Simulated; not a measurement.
# TiSi2 (Zhiqinite, Fddd): pressure against volume, fitted and tested on a withheld row

The database entry behind the starting cell is an old determination (1939), so it need not match the best structure at ambient conditions.

System: TiSi2 (Zhiqinite, Fddd), 4 Si and 2 Ti in the cell. From the study “TiSi2 (Zhiqinite, Fddd): zone-centre modes under pressure”.

Method: DFT PBEsol, scalar-relativistic, plane waves, PAW; PAW set soft_1. Settings shared by all rows: cutoff 420 eV. The PAW files were made for PBE; the program adapts parts of them to the functional of the run, but their partial waves stay those of PBE, an approximation that was not tested in this session. Only the zone centre was solved, so an instability at another wavevector cannot show here.

Each row is one cell with its response, relaxed at fixed volume as far as symmetry leaves anything free; energies are extrapolated to zero smearing, and E0 is that at rest; shape and atoms are relaxed in each cell where symmetry leaves them free; all runs use 12×12×12 k points and Methfessel-Paxton smearing of 0.2 eV.

Results; the value marked ? is withheld:

| volume (Å³/atom) | pressure (GPa) |
| --- | --- |
| 12.408 | 19.99 |
| 12.683 | 15.10 |
| 12.959 | 10.70 |
| 13.235 | 6.75 |
| 13.51 | 3.19 |
| 13.648 | 1.55 |
| 13.786 | 0.00 |
| 14.062 | ? |
| 14.338 | -5.45 |
| 14.613 | -7.77 |

**Question.** Choose a law, fit it, and give the withheld pressure (volume = 14.062 Å³/atom).

**Law.** The bulk modulus is B = −dP/d ln V, and it changes with volume, so the pressure is fitted as a parabola in u = ln(V/13.648). In symbols, P = c0 + c1 u + c2 u², with pressure in GPa.

**Fit.** Least squares on 9 rows gives c0 = 1.53, c1 = -159.631 and c2 = 353.273.

| volume (Å³/atom) | u | computed | fit | computed − fit |
| --- | --- | --- | --- | --- |
| 12.408 | -0.095252 | 19.99 | 19.940 | 0.050 |
| 12.683 | -0.07333 | 15.10 | 15.135 | -0.035 |
| 12.959 | -0.051802 | 10.70 | 10.747 | -0.047 |
| 13.235 | -0.030728 | 6.75 | 6.769 | -0.019 |
| 13.51 | -0.010163 | 3.19 | 3.189 | 0.001 |
| 13.648 | 0 | 1.55 | 1.530 | 0.020 |
| 13.786 | 0.010061 | 0.00 | -0.040 | 0.040 |
| 14.338 | 0.04932 | -5.45 | -5.484 | 0.034 |
| 14.613 | 0.068319 | -7.77 | -7.727 | -0.043 |

At V = 13.648, where u = 0, the slope gives B = −dP/d ln V = 160 GPa. The fit crosses zero pressure at u = 0.0098, V = 13.78 Å³/atom.

**Prediction.** At volume = 14.062 Å³/atom, u = 0.029883, so the law predicts -2.925 GPa. The computed value is -2.87 GPa, 0.055 above the prediction. The row lies between fitted rows, so this is an interpolation. The miss is 1.5 times the rms residual of the fit, 0.035.

Wall times in the study that this comes from, which may hold more runs than are used here (PBEsol, TiSi2, 6 atoms, cutoff 420 eV), all on 4 threads of AMD EPYC 9R45 (Zen 5), shared host:

| run | k-mesh | runs | wall time |
| --- | --- | --- | --- |
| cell relaxation | 10×10×10 | 1 | 13 s |
| cell relaxation | 12×12×12 | 10 | 13 to 18 s each |
| DFPT phonons | 12×12×12 | 10 | 68 to 96 s each |

[Hosts, paths, dates, database ids (printed as entryN), source tags and the programs' standing remarks are cut or masked in the printed files.]
